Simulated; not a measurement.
# Simulated XPS, UPS and emission spectra of PtTe2, part 2 of 3

Wanted: projected DOS of PtTe2, weighted into photoemission and X-ray emission spectra, at several levels of theory.

What experiments report for this system:
- Band energy, type-II Dirac point, binding energy below Fermi level: 0.8 eV (ARPES (earlier work); rounded literature ARPES value quoted in the introduction). Quoted in “Topological Type-II Dirac Fermions Approaching the Fermi Level in a Transition Metal Dichalcogenide NiTe2”, 2018, arxiv:1808.07610.
- Band energy, new 3D Dirac-like dispersion, seen near kz of D, relative to Fermi level: -1.4 eV (ARPES; flux-grown single crystal; Dirac-like feature marked by arrow in ARPES map; energy belongs to a kz near the bulk Dirac point D). “New three-dimensional dispersion in the type-II Dirac semimetals PtTe2 and PdTe2 revealed through Angle Resolved Photoemission Spectroscopy”, 2024, arxiv:2312.15371.
- Band energy, type-II Dirac point, depth below the Fermi level: 0.8 eV (observed value quoted from earlier work; Rounded literature value quoted in passing; depth is relative to the Fermi level, so it depends on the doping of the cited sample.). Quoted in “Defect-induced helicity dependent terahertz emission in Dirac semimetal PtTe2 thin films”, 2024, pmc:10960839.

DFT, PBE, plane-wave PAW, default files, scalar-relativistic (the session's first sound run).

So far. Step 2 (Self-consistent run, DOS and bands): At the Fermi level the DOS is 1.06 states/eV a cell, and on the broadened curves Te 5p holds 61 % of the total there.

The database entry behind the starting cell differs from later determinations by our own check (about 0.4 % short, ideal inner coordinate), so it need not match the best structure at ambient conditions.

## (3) With spin–orbit coupling

This step: DFT, PBE, plane-wave PAW, default files, with spin-orbit coupling.

Spin–orbit coupling splits and shifts levels of heavy atoms, so the bands are solved again with spinors.

input.yaml reads:

```yaml
crystal:
  lattice:
    - [4.01, 0.0, 0.0]
    - [-2.005, 3.4727618692, 0.0]
    - [0.0, 0.0, 5.201]
  atoms:
    - { symbol: Pt, position: [0.0, 0.0, 0.0] }
    - { symbol: Te, position: [0.6666666667, 0.3333333333, 0.75] }
    - { symbol: Te, position: [0.3333333333, 0.6666666667, 0.25] }
kpoints:
  mp_grid: { grid: [6, 6, 6] }
  band_path:
    path:
      - [[0.0, 0.0, 0.0], [0.5, 0.0, 0.0], [0.333333, 0.333333, 0.0], [0.0, 0.0, 0.0], [0.0, 0.0, 0.5], [0.5, 0.0, 0.5], [0.333333, 0.333333, 0.5], [0.0, 0.0, 0.5]]
      - [[0.5, 0.0, 0.5], [0.5, 0.0, 0.0]]
      - [[0.333333, 0.333333, 0.5], [0.333333, 0.333333, 0.0]]
    npoints: 10
scf:
  occupations: { method: fermi_dirac, width: 0.02 }
  n_extra_bands: 20
hamiltonian:
  xc: pbe
  pseudopotentials: { kind: paw_fr }
output:
  forces: true
  stress: true
  dos:
    projected: true
    de: 0.05
    e_range: [-30, 12]
    nscf_kmesh: { grid: [12, 12, 10] }
    method: { smearing: { sigma: 0.08, scheme: gaussian } }
  fatbands: true
magnetization:
  noncollinear: true
  spin_orbit: true
```

On the command line:

```console
dft run input.yaml --threads 2 --pin off --max-ram 4096MiB --backend cpu --events-out ev --progress --plain --runs-dir out
```

Wall time 2.4 min (2 threads of Arm Neoverse V2, shared host); peak memory 0.99 GiB; 4.8 min of CPU time.

Numbers from this step:

```yaml
free_energy: -26523.9443 eV
energy_at_zero_smearing: -26523.9434 eV
smearing_term_ts: 0.001825 eV
fermi_energy: 14.14 eV
pressure: 8.742 GPa
share_of_occupied_states_in_no_projected_shell: 0.0126 of the occupied states in the window
dos_at_the_fermi_level: 1.148 states/eV/cell
```

Electronic bands along the path, in eV, zero at the Fermi level; # counts the bands kept:

| point | #19 | #20 | #21 | #22 | #23 | #24 | #25 | #26 |
| --- | --- | --- | --- | --- | --- | --- | --- | --- |
| Γ | -0.24 | -0.24 | 1.04 | 1.04 | 1.15 | 1.15 | 1.34 | 1.34 |
| halfway | -2.00 | -2.00 | -1.00 | -1.00 | 1.25 | 1.25 | 1.97 | 1.97 |
| M | -3.32 | -3.32 | -2.86 | -2.86 | 0.19 | 0.19 | 2.51 | 2.51 |
| halfway | -2.98 | -2.98 | -1.86 | -1.86 | -0.03 | -0.03 | 1.06 | 1.06 |
| K | -2.16 | -2.16 | -2.05 | -2.05 | -0.22 | -0.22 | -0.17 | -0.17 |
| halfway | -2.47 | -2.47 | -0.18 | -0.18 | 0.61 | 0.61 | 1.53 | 1.53 |
| Γ | -0.24 | -0.24 | 1.04 | 1.04 | 1.15 | 1.15 | 1.34 | 1.34 |
| halfway | -0.60 | -0.60 | 0.10 | 0.10 | 1.53 | 1.53 | 1.73 | 1.73 |
| A | -1.43 | -1.43 | -0.86 | -0.86 | 2.10 | 2.10 | 2.31 | 2.31 |
| halfway | -1.51 | -1.51 | -0.90 | -0.90 | 0.66 | 0.66 | 0.84 | 0.84 |
| L | -2.91 | -2.91 | -0.84 | -0.84 | 0.55 | 0.55 | 1.35 | 1.35 |
| halfway | -2.71 | -2.71 | -2.11 | -2.11 | 1.56 | 1.56 | 2.16 | 2.16 |
| H | -2.81 | -2.81 | -2.72 | -2.72 | 2.21 | 2.21 | 2.48 | 2.48 |
| halfway | -1.69 | -1.69 | -1.31 | -1.31 | 0.28 | 0.28 | 1.54 | 1.54 |
| A | -1.43 | -1.43 | -0.86 | -0.86 | 2.10 | 2.10 | 2.31 | 2.31 |
| jump to L | -2.91 | -2.91 | -0.84 | -0.84 | 0.55 | 0.55 | 1.35 | 1.35 |
| halfway | -3.17 | -3.17 | -1.84 | -1.84 | 1.19 | 1.19 | 1.49 | 1.49 |
| M | -3.32 | -3.32 | -2.86 | -2.86 | 0.19 | 0.19 | 2.51 | 2.51 |
| jump to H | -2.81 | -2.81 | -2.72 | -2.72 | 2.21 | 2.21 | 2.48 | 2.48 |
| halfway | -2.57 | -2.57 | -2.48 | -2.48 | 0.97 | 0.97 | 1.05 | 1.05 |
| K | -2.16 | -2.16 | -2.05 | -2.05 | -0.22 | -0.22 | -0.17 | -0.17 |

Of the projections kept (Pt s, Pt d, Te s, Te p, not projected), the largest for each band there; the rest of the weight can lie on other orbitals:

| point | #19 | #20 | #21 | #22 | #23 | #24 | #25 | #26 |
| --- | --- | --- | --- | --- | --- | --- | --- | --- |
| Γ | Te p 0.95 | Te p 0.95 | Te p 0.67 | Te p 0.67 | Te p 0.73 | Te p 0.73 | Te p 0.88 | Te p 0.88 |
| M | Te p 0.97 | Te p 0.97 | Pt d 0.58 | Pt d 0.58 | Te p 0.50 | Te p 0.50 | Te p 0.78 | Te p 0.78 |
| K | Te p 0.72 | Te p 0.72 | Te p 0.55 | Te p 0.55 | Te p 0.50 | Te p 0.50 | Te p 0.45 | Te p 0.45 |
| Γ | Te p 0.95 | Te p 0.95 | Te p 0.67 | Te p 0.67 | Te p 0.73 | Te p 0.73 | Te p 0.88 | Te p 0.88 |
| A | Te p 0.37 | Te p 0.37 | Te p 0.98 | Te p 0.98 | Te p 0.70 | Te p 0.70 | Te p 0.76 | Te p 0.76 |
| L | Te p 0.94 | Te p 0.94 | Te p 0.90 | Te p 0.90 | Te p 0.68 | Te p 0.68 | Te p 0.47 | Te p 0.47 |

The DOS has structure finer than the step of the table below, so its rows give means over 1 eV, whole bins alone (the curve runs from -16.0 to 7.47 eV). Peaks (eV: height): total -6.0: 4.82, -4.5: 4.27, -4.2: 4.24, -3.7: 6.11; Pt 5d -6.0: 2.91, -4.9: 2.53, -4.2: 3.02, -3.7: 4.36; Te 5p -6.1: 1.83, -2.6: 1.60, -2.0: 1.57, 1.3: 1.62; Te 5s -11.9: 3.15; Pt 6s -6.9: 0.362, 3.6: 0.525, 3.9: 0.452, 4.6: 0.397.

* holds the states left over by the projection beside any projected weight of its own. The DOS by E, zero at the Fermi level; means over each step; values in states/eV/cell:

| E (eV) | total | Pt 5d | Te 5p | Te 5s | Pt 6s | Pt 6p* | Te 4d |
| --- | --- | --- | --- | --- | --- | --- | --- |
| -15 | 5.1e-4 | 0 | 5.5e-6 | 3.2e-4 | 1.8e-4 | 0 | 3.3e-9 |
| -14 | 0.397 | 0.00341 | 0.0246 | 0.258 | 0.110 | 3.3e-4 | 2.5e-5 |
| -13 | 0.928 | 0.0242 | 0.0768 | 0.691 | 0.132 | 0.00210 | 1.3e-4 |
| -12 | 2.34 | 0.220 | 0.101 | 1.96 | 0.0444 | 0.00717 | 2.5e-4 |
| -11 | 0.335 | 0.0297 | 0.00843 | 0.294 | 0.00114 | 0.00178 | 3.2e-5 |
| -10 | 0 | 0 | 0 | 0 | 0 | 0 | 0 |
| -9 | 0 | 0 | 0 | 0 | 0 | 0 | 0 |
| -8 | 0.0350 | 0.00684 | 0.0214 | 7.4e-4 | 0.00588 | 1.6e-4 | 1.7e-5 |
| -7 | 1.74 | 0.522 | 0.958 | 0.0526 | 0.191 | 0.0118 | 9.0e-4 |
| -6 | 3.65 | 1.92 | 1.51 | 0.0896 | 0.1000 | 0.0279 | 0.00225 |
| -5 | 2.91 | 1.72 | 0.944 | 0.141 | 0.0760 | 0.0308 | 0.00147 |
| -4 | 3.37 | 2.35 | 0.818 | 0.0697 | 0.0950 | 0.0421 | 0.00149 |
| -3 | 2.74 | 1.29 | 1.25 | 0.0753 | 0.0631 | 0.0585 | 8.2e-4 |
| -2 | 2.04 | 0.598 | 1.30 | 0.0601 | 0.0209 | 0.0663 | 4.6e-4 |
| -1 | 1.14 | 0.168 | 0.874 | 0.0341 | 0.0105 | 0.0484 | 2.4e-4 |
| 0 | 1.15 | 0.297 | 0.720 | 0.0677 | 0.0155 | 0.0479 | 3.8e-4 |
| 1 | 1.85 | 0.416 | 1.24 | 0.0595 | 0.0299 | 0.102 | 5.7e-4 |
| 2 | 1.36 | 0.258 | 1.01 | 0.0199 | 0.0150 | 0.0665 | 2.5e-4 |
| 3 | 0.604 | 0.0188 | 0.166 | 0.0155 | 0.181 | 0.223 | 2.3e-4 |
| 4 | 1.43 | 0.0347 | 0.353 | 0.0271 | 0.346 | 0.667 | 3.7e-4 |
| 5 | 1.70 | 0.0192 | 0.169 | 0.0242 | 0.190 | 1.30 | 1.7e-4 |
| 6 | 1.61 | 0.0113 | 0.0569 | 0.0105 | 0.0550 | 1.48 | 4.4e-5 |

The two runs compared:

| quantity | this run | base run | difference |
| --- | --- | --- | --- |
| DOS at the Fermi level (states/eV/cell) | 1.1482 | 1.0593 | 0.0889 |

## (4) With LDA

This step: DFT, LDA, plane-wave PAW, default files, scalar-relativistic.

The run is repeated with LDA on the same cell, to see how much the levels hang on the functional.

input.yaml: that of step 3 with these lines changed.

```diff
@@ -19,6 +19,6 @@
   occupations: { method: fermi_dirac, width: 0.02 }
-  n_extra_bands: 20
+  n_extra_bands: 10
 hamiltonian:
-  xc: pbe
-  pseudopotentials: { kind: paw_fr }
+  xc: lda
+  pseudopotentials: { kind: paw }
 output:
@@ -31,6 +31,2 @@
     nscf_kmesh: { grid: [12, 12, 10] }
-    method: { smearing: { sigma: 0.08, scheme: gaussian } }
   fatbands: true
-magnetization:
-  noncollinear: true
-  spin_orbit: true
```

Wall time 11 s (2 threads); peak memory 0.43 GiB; 21 s of CPU time.

Numbers from this step:

```
free energy                                    : -25900.6030 eV
energy at zero smearing                        : -25900.6018 eV
smearing term TS                               : 0.002428 eV
Fermi energy                                   : 13.72 eV
pressure                                       : 1.973 GPa
share of occupied states in no projected shell : 0.0118 of the occupied states in the window
DOS at the Fermi level                         : 1.058 states/eV/cell
```

The electronic bands at the labelled points (eV, zero at the Fermi level; # counts the bands kept):

| point | #8 | #9 | #10 | #11 | #12 | #13 | #14 | #15 |
| --- | --- | --- | --- | --- | --- | --- | --- | --- |
| Γ | -2.75 | -0.61 | -0.61 | 1.15 | 1.15 | 1.30 | 2.67 | 4.22 |
| halfway | -3.53 | -2.37 | -1.93 | -1.03 | 1.34 | 1.98 | 3.59 | 5.67 |
| M | -3.69 | -3.59 | -3.51 | -2.96 | 0.20 | 2.58 | 3.67 | 5.27 |
| halfway | -3.74 | -3.04 | -2.91 | -1.82 | -0.03 | 1.10 | 3.23 | 5.11 |
| K | -3.89 | -2.21 | -2.03 | -2.03 | -0.20 | -0.20 | 2.79 | 6.41 |
| halfway | -3.66 | -2.63 | -2.51 | -0.12 | 0.65 | 1.55 | 3.75 | 5.20 |
| Γ | -2.75 | -0.61 | -0.61 | 1.15 | 1.15 | 1.30 | 2.67 | 4.22 |
| halfway | -2.67 | -0.93 | -0.93 | 0.02 | 1.68 | 1.68 | 3.12 | 5.08 |
| A | -2.37 | -1.43 | -1.19 | -1.19 | 2.25 | 2.25 | 4.01 | 5.01 |
| halfway | -3.37 | -1.64 | -1.42 | -1.00 | 0.72 | 0.83 | 3.35 | 5.09 |
| L | -3.66 | -3.39 | -2.70 | -0.83 | 0.60 | 1.34 | 4.21 | 4.23 |
| halfway | -3.74 | -3.68 | -2.70 | -2.13 | 1.64 | 2.16 | 4.62 | 5.19 |
| H | -4.14 | -3.73 | -2.83 | -2.83 | 2.40 | 2.40 | 5.78 | 6.74 |
| halfway | -3.50 | -1.95 | -1.76 | -1.31 | 0.29 | 1.57 | 4.41 | 5.01 |
| A | -2.37 | -1.43 | -1.19 | -1.19 | 2.25 | 2.25 | 4.01 | 5.01 |
| jump to L | -3.66 | -3.39 | -2.70 | -0.83 | 0.60 | 1.34 | 4.21 | 4.23 |
| halfway | -3.67 | -3.47 | -3.17 | -1.87 | 1.29 | 1.48 | 3.17 | 4.15 |
| M | -3.69 | -3.59 | -3.51 | -2.96 | 0.20 | 2.58 | 3.67 | 5.27 |
| jump to H | -4.14 | -3.73 | -2.83 | -2.83 | 2.40 | 2.40 | 5.78 | 6.74 |
| halfway | -3.90 | -3.12 | -2.53 | -2.53 | 1.05 | 1.05 | 4.22 | 6.58 |
| K | -3.89 | -2.21 | -2.03 | -2.03 | -0.20 | -0.20 | 2.79 | 6.41 |

Of the projections kept (Pt s, Pt d, Te s, Te p, not projected), the largest for each band there; the rest of the weight can lie on other orbitals:

| point | #8 | #9 | #10 | #11 | #12 | #13 | #14 | #15 |
| --- | --- | --- | --- | --- | --- | --- | --- | --- |
| Γ | Pt d 0.68 | Te p 0.95 | Te p 0.95 | Te p 0.70 | Te p 0.70 | Te p 0.91 | not projected 0.91 | Pt s 0.53 |
| M | Pt d 0.94 | Te p 0.97 | Te p 0.95 | Pt d 0.54 | Te p 0.52 | Te p 0.78 | not projected 0.34 | not projected 1.00 |
| K | Pt d 0.98 | Te p 0.95 | Te p 0.64 | Te p 0.64 | Te p 0.49 | Te p 0.49 | Pt s 0.46 | not projected 0.83 |
| Γ | Pt d 0.68 | Te p 0.95 | Te p 0.95 | Te p 0.70 | Te p 0.70 | Te p 0.91 | not projected 0.91 | Pt s 0.53 |
| A | Te p 0.88 | Te p 0.37 | Te p 0.98 | Te p 0.98 | Te p 0.74 | Te p 0.74 | not projected 1.00 | not projected 0.99 |
| L | Pt d 0.98 | Pt d 0.77 | Te p 0.95 | Te p 0.90 | Te p 0.70 | Te p 0.48 | not projected 0.95 | Te p 0.48 |

This run's widths, added to any smearing of the DOS itself: Gaussian 0.15 eV, Lorentzian 0.05 eV plus 0.05 an eV of depth. The intensity by binding energy, zero at the Fermi level; values in % of the maximum within 13 eV:

| binding energy (eV) | 21.2 eV | 100 eV | 150 eV | 1486.7 eV | 5414.7 eV |
| --- | --- | --- | --- | --- | --- |
| -1 | 0.579 | 0.510 | 0.674 | 0.570 | 0.610 |
| 0 | 6.41 | 4.67 | 7.47 | 5.81 | 6.40 |
| 1 | 17.7 | 9.83 | 20.1 | 14.4 | 16.3 |
| 2 | 33.4 | 24.6 | 36.4 | 29.8 | 32.0 |
| 3 | 47.8 | 41.8 | 49.9 | 45.4 | 47.0 |
| 4 | 65.9 | 66.9 | 64.8 | 66.1 | 65.7 |
| 5 | 41.6 | 39.0 | 44.0 | 40.9 | 42.1 |
| 6 | 56.9 | 50.0 | 58.9 | 54.1 | 55.8 |
| 7 | 17.7 | 13.3 | 20.9 | 16.5 | 18.5 |
| 8 | 2.33 | 2.14 | 3.18 | 2.47 | 2.78 |
| 9 | 0.984 | 1.22 | 2.16 | 1.41 | 1.74 |
| 10 | 0.580 | 1.37 | 3.15 | 1.64 | 2.30 |
| 11 | 0.475 | 4.63 | 12.9 | 5.74 | 8.84 |
| 12 | - | 18.1 | 51.4 | 22.6 | 35.2 |
| 13 | - | 7.45 | 23.4 | 9.83 | 16.0 |
| 14 | - | 2.99 | 9.67 | 4.03 | 6.68 |
| 15 | - | 0.804 | 2.34 | 1.04 | 1.64 |

Maxima picked by a test of local sharpness, so broad peaks and shoulders can be missing; peaks within 0.45 eV of a curve's cut are left out. Valence peaks, by row:

| photon energy (eV) | binding energy (eV) | height (% of the maximum within 13 eV) | main shell | its share (%) |
| --- | --- | --- | --- | --- |
| 21.2 | 5.65 | 67.75 | Pt 5d | 74.99 |
| 21.2 | 4.3 | 100 | Pt 5d | 86.91 |
| 21.2 | 3.65 | 91.58 | Pt 5d | 92.03 |
| 21.2 | 2.8 | 49.08 | Pt 5d | 67.11 |
| 21.2 | 1.85 | 34.84 | Te 5p | 51.47 |
| 21.2 | 0.1 | 8.388 | Te 5p | 53.33 |
| 100 | 12 | 18.2 | Te 5s | 70.07 |
| 100 | 5.6 | 61.6 | Pt 5d | 89.78 |
| 100 | 4.3 | 100 | Pt 5d | 94.59 |
| 100 | 3.65 | 94.94 | Pt 5d | 96.61 |
| 100 | 0.1 | 5.881 | Pt 5d | 71.67 |
| 150 | 12 | 51.72 | Te 5s | 88.91 |
| 150 | 5.6 | 70.04 | Pt 5d | 67.05 |
| 150 | 4.3 | 100 | Pt 5d | 80.32 |
| 150 | 3.65 | 89.5 | Pt 5d | 87.04 |
| 150 | 2.8 | 51.16 | Pt 5d | 59.52 |
| 150 | 1.85 | 38.59 | Te 5p | 52.96 |
| 150 | 0.1 | 9.784 | Te 5p | 52.13 |
| 1487 | 12 | 22.72 | Te 5s | 75.27 |
| 1487 | 5.6 | 65.36 | Pt 5d | 79.62 |
| 1487 | 4.3 | 100 | Pt 5d | 89 |
| 1487 | 3.65 | 92.79 | Pt 5d | 93.01 |
| 1487 | 2.8 | 45.84 | Pt 5d | 73.6 |
| 1487 | 1.85 | 30.64 | Pt 5d | 56.05 |
| 1487 | 0.1 | 7.497 | Pt 5d | 52.91 |
| 5415 | 12 | 35.38 | Te 5s | 83.69 |
| 5415 | 5.6 | 67.03 | Pt 5d | 74.77 |
| 5415 | 4.3 | 100 | Pt 5d | 85.72 |
| 5415 | 3.65 | 91.84 | Pt 5d | 90.51 |
| 5415 | 2.8 | 47.65 | Pt 5d | 68.2 |
| 5415 | 1.85 | 33.34 | Pt 5d | 49.61 |
| 5415 | 0.1 | 8.304 | Pt 5d | 46 |

Spectra as before, but with a recipe of its own (widths, and in some runs the light), which changes peak heights and what is resolved: Gaussian 0.15 eV, Lorentzian 0.05 eV plus 0.05 times the binding energy, unpolarised light, analyser at 60°, Fermi edge at 300 K; some photon energies differ too.

The two runs compared:

| quantity | this run | base run | difference |
| --- | --- | --- | --- |
| DOS at the Fermi level (states/eV/cell) | 1.0579 | 1.0593 | -0.00140 |

## (5) Another set of PAW files

This step: DFT, PBE, plane-wave PAW, JTH files, scalar-relativistic.

Other PAW files test how much hangs on the potentials.

input.yaml: that of step 4 with these lines changed.

```diff
@@ -21,4 +21,4 @@
 hamiltonian:
-  xc: lda
-  pseudopotentials: { kind: paw }
+  xc: pbe
+  pseudopotentials: { kind: paw, source: jth }
 output:
```

Elapsed: 17 s, on 2 threads; peak memory 0.51 GiB.

This step gave:

```
free energy                                    : -20035.1455 eV
energy at zero smearing                        : -20035.1442 eV
smearing term TS                               : 0.002424 eV
Fermi energy                                   : 10.37 eV
pressure                                       : 9.952 GPa
share of occupied states in no projected shell : 0.0049 of the occupied states in the window
DOS at the Fermi level                         : 1.067 states/eV/cell
```

(Part 2 of 3 ends here.)

[Logs are printed without paths, hosts, clocks, repeated set-up lines and the standing remarks that a program may print on its own settings, such as how far it seeks lower states.]

[Hosts, paths, dates, database ids (printed as entryN), source tags and the programs' standing remarks are cut or masked in the printed files.]

[Maps of the electrostatic potential energy from the program leave out the sawtooth potential of an applied field or a dipole correction, so their vacuum need not be flat; work functions include it.]

[Peak lists hold at most the 14 tallest peaks of each spectrum; further lines can be left out.]
